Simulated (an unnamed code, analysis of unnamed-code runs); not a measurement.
**Does the charge change how K moves in K4ZnP2 (R-3m)?**

Aim: compare the barrier of one jump in K4ZnP2 (R-3m) across charge states. The case: V_K hop (3.9 Å), in a cell of 28 host atoms with 1 K taken out.

Program: analysis of the unnamed code runs 0.2.0. Level of theory: migration barriers of one hop by charge state from climbing-image bands, PBEsol; no image-charge correction, which largely cancels along a path. Results are calculated unless marked as measured.

## Step 1: The structure

The cell holds 27 atoms: 15 K, 4 Zn and 8 P. Cell: a = 11.153 Å, b = 11.153 Å, c = 9.218 Å, α = 72.4°, β = 72.4°, γ = 60.0°. It derives from K4ZnP2 (space group R-3m). Nearest the centre at fractional (0.500, 0.500, 0.500): K1 at 1.94 Å, P6 at 2.66 Å, P27 at 2.67 Å, K17 at 4.08 Å, K10 at 4.08 Å, K18 at 4.08 Å, K11 at 4.08 Å, K16 at 4.39 Å.

Structure file:

```xyz
27
Lattice="-5.5764 9.6587 0.0000 -11.1529 0.0000 0.0000 -2.7882 1.6098 8.6375" Properties=species:S:1:pos:R:3 pbc="T T T"
K    -8.3647    4.8293    5.4016
K    -2.7882    1.6098    3.2359
K    -5.5764    3.2196    1.3445
K    -5.5764    3.2196    7.2930
Zn    0.0000    0.0000    0.0000
P    -8.3647    4.8293    2.1957
P    -2.7882    1.6098    6.4419
K   -13.9411    4.8293    5.4016
K    -8.3647    1.6098    3.2359
K   -11.1529    3.2196    1.3445
K   -11.1529    3.2196    7.2930
Zn   -5.5764    0.0000    0.0000
P   -13.9411    4.8293    2.1957
P    -8.3647    1.6098    6.4419
K   -11.1529    9.6587    5.4016
K    -5.5764    6.4391    3.2359
K    -8.3647    8.0489    1.3445
K    -8.3647    8.0489    7.2930
Zn   -2.7882    4.8293    0.0000
P   -11.1529    9.6587    2.1957
P    -5.5764    6.4391    6.4419
K   -16.7293    9.6587    5.4016
K   -13.9411    8.0489    1.3445
K   -13.9411    8.0489    7.2930
Zn   -8.3647    4.8293    0.0000
P   -16.7293    9.6587    2.1957
P   -11.1529    6.4391    6.4419
```

The cell's shortest repeat is 9.2 Å.

## Step 2: The bands

Climbing-image bands with the unnamed code at one point at (¼, ¼, ¼), on 4 threads of Arm Neoverse V2, shared host:

```
charge  moment (μB)  images  iterations              energies along the band (eV)     time
    −1            0       5          10  0.00, 0.08, 0.26, 0.36, 0.26, 0.08, 0.00  6.1 min
     0            1       5          11  0.00, 0.07, 0.24, 0.33, 0.24, 0.07, 0.00   19 min
```

## Step 3: Barriers and rates

Arrhenius rates with an assumed prefactor of 1e13 per second. Table of hop rate by temperature:

```
temperature (K)  charge -1 (1/s)  charge +0, moment 1 (1/s)
            200             8679                      46154
            300            9.1e6                      2.8e7
            400            2.9e8                      6.8e8
            600            9.5e9                     1.7e10
            800           5.4e10                     8.2e10
           1000           1.5e11                     2.2e11
```

## Step 4: What came out

```
barrier at charge minus 1 : 0.36 eV
barrier at charge 0, 1 μB : 0.33 eV
```

The barriers lie within 0.03 eV of each other, so the charge hardly changes this hop. No image-charge correction is applied. What this leaves open: one k-point off the zone centre stands for the whole zone.

[Logs are printed without paths, hosts, clocks, repeated set-up lines and the standing remarks that a program may print on its own settings, such as how far it seeks lower states.]

[Hosts, paths, dates, database ids (printed as entryN), source tags and the programs' standing remarks are cut or masked in the printed files.]
